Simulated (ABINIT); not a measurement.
**AlP (F-43m): G0W0 with ABINIT, start to end**

How does a plane-wave GW calculation on AlP (F-43m) run from the first input to the gap?

Method: PBE and many-body steps on it, plane waves, in ABINIT 10.8.3.

The database entry behind the starting cell differs from later determinations by our own check (0.1 to 0.3 % short, probably kX units), so it need not match the best structure at ambient conditions.

### Step 1. The starting structure

Symmetry: F-43m, No. 216, cubic system. The conventional cell has a = 5.451 Å, b = 5.451 Å, c = 5.451 Å, α = 90.00°, β = 90.00°, γ = 90.00°. Nearest to Al lie 4 P at 2.36 Å. Nearest to P lie 4 Al at 2.36 Å. Farther neighbours are not listed.

The cell and positions come from the Crystallography Open Database and are kept as given unless a step says otherwise.

### Step 2. Ground state

This step: ABINIT 10.8.3; DFT, PBE, plane waves, norm-conserving pseudopotentials.

The ground-state density comes first.

run.abi reads:

```
acell 3*1.0 Angstrom
rprim 
  -0.000000000000 2.725500000000 2.725500000000
  2.725500000000 -0.000000000000 2.725500000000
  2.725500000000 2.725500000000 -0.000000000000
ntypat 2
znucl 13 15
natom 2
typat 1 2
xred 
  0.000000000000 0.000000000000 0.000000000000
  0.250000000000 0.250000000000 0.250000000000
pp_dirpath "pseudos"
pseudos "Al.upf, P.upf"
ecut 18
ngkpt 6 6 6
nshiftk 1
shiftk 0 0 0
kptopt 1
chksymbreak 0
nband 9
occopt 1
tolvrs 1e-10
nstep 60
prtwf 0
optforces 0
optstress 0
indata_prefix "in"
outdata_prefix "out"
tmpdata_prefix "tmp"
```

Command:

```sh
OMP_NUM_THREADS=1 mpirun -n 4 abinit run.abi > log
```

Numbers of over 12 decimals in the logs are rounded to 6 here.

The log of the run:

```text
.Version 10.8.3 of ABINIT. v10.8.2 released Aug 2026.

 Symmetries : space group F-4 3 m (#216); Bravais cF (face-center cubic)
================================================================================
 Values of the parameters that define the memory need of the present run
     intxc =       0    ionmov =       0      iscf =       7    lmnmax =       6
     lnmax =       6     mgfft =      30  mpssoang =       3    mqgrid =    3001
     natom =       2  nloc_mem =       1    nspden =       1   nspinor =       1
    nsppol =       1      nsym =      24    n1xccc =    2501    ntypat =       2
    occopt =       1   xclevel =       2
-    mband =           9        mffmem =           1         mkmem =           4
       mpw =        1018          nfft =       27000          nkpt =          16
================================================================================
  Rough estimation (10% accuracy) of disk space for files :
================================================================================

--------------------------------------------------------------------------------
------------- Echo of variables that govern the present computation ------------
--------------------------------------------------------------------------------
 -outvars: echo values of preprocessed input variables --------
            acell      1.8897261259E+00  1.8897261259E+00  1.8897261259E+00 Bohr

      chksymbreak           0
             ecut      1.80000000E+01 Hartree
-          fftalg         312

              ixc     -101130
              kpt      0.00000000E+00  0.00000000E+00  0.00000000E+00
                       1.66666667E-01  0.00000000E+00  0.00000000E+00
                       3.33333333E-01  0.00000000E+00  0.00000000E+00
                       5.00000000E-01  0.00000000E+00  0.00000000E+00
                       1.66666667E-01  1.66666667E-01  0.00000000E+00
                       3.33333333E-01  1.66666667E-01  0.00000000E+00
                       5.00000000E-01  1.66666667E-01  0.00000000E+00
                      -3.33333333E-01  1.66666667E-01  0.00000000E+00
                      -1.66666667E-01  1.66666667E-01  0.00000000E+00
   [... 5 further rows ...]
                      -3.33333333E-01  3.33333333E-01  1.66666667E-01
                      -3.33333333E-01  5.00000000E-01  1.66666667E-01
         kptrlatt        6    0    0      0    6    0      0    0    6
          kptrlen      4.37030052E+01
P           mkmem           4
            natom           2
            nband           9
            ngfft          30      30      30
             nkpt          16
            nstep          60
             nsym          24
           ntypat           2
              occ      2.000000  2.000000  2.000000  2.000000  0.000000  0.000000
[...]
optforces           0
        optstress           0
            prtwf           0
            rprim     -0.0000000000E+00  2.7255000000E+00  2.7255000000E+00
[...]
spgroup         216

           tolvrs      1.00000000E-10

             xred      0.0000000000E+00  0.0000000000E+00  0.0000000000E+00
[...]
znucl       13.00000   15.00000

================================================================================

 chkinp: Checking input parameters for consistency.

================================================================================
== DATASET  1 ==================================================================
-   mpi_nproc: 4, omp_nthreads: 1 (-1 if OMP is not activated)

--- !DatasetInfo
iteration_state: {dtset: 1, }
dimensions: {natom: 2, nkpt: 16, mband: 9, nsppol: 1, nspinor: 1, nspden: 1, mpw: 1018, }
cutoff_energies: {ecut:  18.0, pawecutdg:  -1.0, }
electrons: {nelect:   8.00000000E+00, charge:   0.00000000E+00, occopt:   1.00000000E+00, tsmear:   1.00000000E-02, }

 Real(R)+Recip(G) space primitive vectors, cartesian coordinates (Bohr,Bohr^-1):
 R(1)=  0.0000000  5.1504486  5.1504486  G(1)= -0.0970789  0.0970789  0.0970789
 R(2)=  5.1504486  0.0000000  5.1504486  G(2)=  0.0970789 -0.0970789  0.0970789
 R(3)=  5.1504486  5.1504486  0.0000000  G(3)=  0.0970789  0.0970789 -0.0970789
 Unit cell volume ucvol=  2.7325314E+02 bohr^3
 Angles (23,13,12)=  6.00000000E+01  6.00000000E+01  6.00000000E+01 degrees

 getcut: wavevector=  0.0000  0.0000  0.0000  ngfft=  30  30  30
         ecut(hartree)=     18.000   => boxcut(ratio)=   2.15895

--- Pseudopotential description ------------------------------------------------
- Al Generated using ONCVPSP code by D. R. Hamann
- 13.00000   3.00000  171031                  znucl, zion, pspdat
12 -101130 2 -1 1876                          pspcod,pspxc,lmax,lloc,mmax
     nproj     2     2     2
  pspatm : epsatm=    4.08140545
         --- l  ekb(1:nproj) -->
[...]
pspatm: atomic psp has been read  and splines computed

- P Generated using ONCVPSP code by D. R. Hamann
- 15.00000   5.00000  171031                  znucl, zion, pspdat
12 -101130 2 -1 1298                          pspcod,pspxc,lmax,lloc,mmax
     nproj     2     2     2
  pspatm : epsatm=    8.05910421
         --- l  ekb(1:nproj) -->
[...]
2   -3.154982   -0.827415
 pspatm: atomic psp has been read  and splines computed

   9.71240773E+01                                ecore*ucvol(ha*bohr**3)
--------------------------------------------------------------------------------

_setup2: Arith. and geom. avg. npw (full set) are     998.069     998.024

================================================================================

--- !BeginCycle
iteration_state: {dtset: 1, }
solver: {iscf: 7, nstep: 60, nline: 4, wfoptalg: 0, }
tolerances: {tolvrs: 1.00E-10, }

     iter   Etot(hartree)      deltaE(h)  residm     vres2
 ETOT  1  -9.271679    -9.272E+00 3.881E-02 3.343E+01
 ETOT  2  -9.287571    -1.589E-02 9.915E-04 1.621E+00
 ETOT  3  -9.288072    -5.006E-04 4.627E-04 1.431E-02
 ETOT  4  -9.288074    -2.080E-06 2.380E-04 1.172E-03
 ETOT  5  -9.288074    -1.223E-07 1.187E-04 5.001E-05
 ETOT  6  -9.288074    -4.239E-09 7.577E-05 2.240E-07
 ETOT  7  -9.288074    -1.658E-11 4.397E-05 2.042E-09
 ETOT  8  -9.288074    -1.918E-13 2.782E-05 6.756E-11

 At SCF step    8       vres2   =  6.76E-11 < tolvrs=  1.00E-10 =>converged.

--- !ResultsGS
iteration_state: {dtset: 1, }
comment   : Summary of ground state results
lattice_vectors:
- [ -0.0000000,   5.1504486,   5.1504486, ]
- [  5.1504486,  -0.0000000,   5.1504486, ]
- [  5.1504486,   5.1504486,  -0.0000000, ]
lattice_lengths: [   7.28383,    7.28383,    7.28383, ]
lattice_angles: [ 60.000,  60.000,  60.000, ] # degrees, (23, 13, 12)
lattice_volume:   2.7325314E+02
convergence: {deltae: -1.918E-13, res2:  6.756E-11, residm:  2.782E-05, diffor:  0.000E+00, }
etotal    :  -9.28807401E+00
entropy   :   0.00000000E+00
fermie    :   1.42408811E-01
cartesian_stress_tensor: null
pressure_GPa: null
xred      :
- [  0.0000E+00,   0.0000E+00,   0.0000E+00, Al]
- [  2.5000E-01,   2.5000E-01,   2.5000E-01,  P]
cartesian_forces: null
force_length_stats: {min: null, max: null, mean: null, }

 Integrated electronic density in atomic spheres:
 ------------------------------------------------
 Atom  Sphere_radius  Integrated_density
    1        2.00000          0.91813599
    2        2.00000          2.85480470
================================================================================

 ----iterations are completed or convergence reached----

 Mean square residual over all n,k,spin=   31.492E-08; max=  27.815E-06
 reduced coordinates (array xred) for    2 atoms
       0.000000000000      0.000000000000      0.000000000000
       0.250000000000      0.250000000000      0.250000000000
 rms dE/dt=  0.0000E+00; max dE/dt=  0.0000E+00; dE/dt below (all hartree)
    1       0.000000000000      0.000000000000      0.000000000000
    2       0.000000000000      0.000000000000      0.000000000000

 cartesian coordinates (angstrom) at end:
    1      0.000000     0.000000     0.000000
    2      1.362750     1.362750     1.362750
 length scales=  1.889726125908  1.889726125908  1.889726125908 bohr
              =  1.000000000000  1.000000000000  1.000000000000 angstroms
 prteigrs : about to open file out_EIG
 Fermi (or HOMO) energy (hartree) =   0.14241   Average Vxc (hartree)=  -0.33362
 Eigenvalues (hartree) for nkpt=  16  k points:
 kpt#   1, nband=  9, wtk=  0.00463, kpt=  0.0000  0.0000  0.0000 (reduced coord)
  -0.28161    0.14241    0.14241    0.14241    0.26461    0.31015    0.31015    0.31015
   0.46655
 prteigrs : prtvol=0 or 1, do not print more k-points.

--- !EnergyTerms
iteration_state     : {dtset: 1, }
comment             : Components of total free energy in Hartree
kinetic             :  3.40239808233159E+00
hartree             :  9.20108681605144E-01
xc                  : -3.15384242951163E+00
Ewald energy        : -8.73435525365249E+00
psp_core            :  3.55436275216982E-01
local_psp           : -3.48632771492096E+00
non_local_psp       :  1.40850834628927E+00
total_energy        : -9.28807401264210E+00
total_energy_eV     : -2.52741369439263E+02
band_energy         : -1.71170879024660E-01

== END DATASET(S) ==============================================================
================================================================================

 -outvars: echo values of variables after computation  --------
           etotal     -9.2880740126E+00
            nband           9
             nkpt          16
          spgroup         216
 [... the other variables as echoed above ...]

 Calculation completed.
```

Run time: 2.7 s. Hardware: 4 MPI ranks of Arm Neoverse V2, shared host; peak memory 0.07 GiB; 10 s of CPU time.

This step gave:

```
total energy               : -252.7414 eV
gap                        : 1.564 eV
k of the valence top       : 0, 0, 0
k of the conduction bottom : 0.5, 0.5, 0
least direct gap           : 3.325 eV
```

The gap is indirect, with the least direct gap 1.76 eV higher.

(Part 1 of 3 ends here.)

[Paths, hosts, dates, memory and timing lines, banners, echoed tables and standing remarks are left out of the program output.]

[Logs are printed without paths, hosts, clocks, repeated set-up lines and the standing remarks that a program may print on its own settings, such as how far it seeks lower states.]

[Runs of the session that timed out or met a known fault of the program may be left out.]

[Hosts, paths, dates, database ids (printed as entryN), source tags and the programs' standing remarks are cut or masked in the printed files.]

[G0W0 gaps are taken among the corrected bands and points alone; a level outside them can change the order at an edge.]

[Where the unnamed code stands beside ABINIT at settings called matched, ABINIT's density can come from a denser mesh and the files from another edition; pairs whose starting gaps differed by over 0.03 eV were left out, so agreement reads better than it is.]
